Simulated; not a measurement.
Entries from a set of simulations; values are calculated unless marked as measured.

```xyz
2
Lattice="3.694 0.000 0.000 0.000 3.694 0.000 0.000 0.000 3.694" Properties=species:S:1:pos:R:3 pbc="T T T" subject="TlCl (Pm-3m): relaxing the cell for a phonon run" method="DFT LDA, scalar-relativistic, plane waves, PAW; PAW set soft_1" program="unnamed code" settings_of_one_run="cutoff 420 eV, 12×12×12 k-mesh, fixed occupations, PAW set soft 1" cost="5 runs, 7 s in all on 4 threads of Arm Neoverse V2, shared host (the runs of this entry)" notes="The database entry behind the starting cell differs from later determinations by our own check (0.1 to 0.3 % short, probably kX units). Spin-orbit coupling is left out, which can matter for the heavy elements here. The PAW files were made for PBE and serve the other functionals too." space_group_after_relaxation_within_0p01_a="Pm-3m" lattice_constant_a="3.694 Å" lattice_constant_b="3.694 Å" lattice_constant_c="3.694 Å" volume_per_atom="25.2 Å³" gap_on_the_k_mesh="1.58 eV"
Tl    0.000    0.000    0.000
Cl    1.847    1.847    1.847
```

[Logs are printed without paths, hosts, clocks, repeated set-up lines and the standing remarks that a program may print on its own settings, such as how far it seeks lower states.]

[Hosts, paths, dates, database ids (printed as entryN), source tags and the programs' standing remarks are cut or masked in the printed files.]
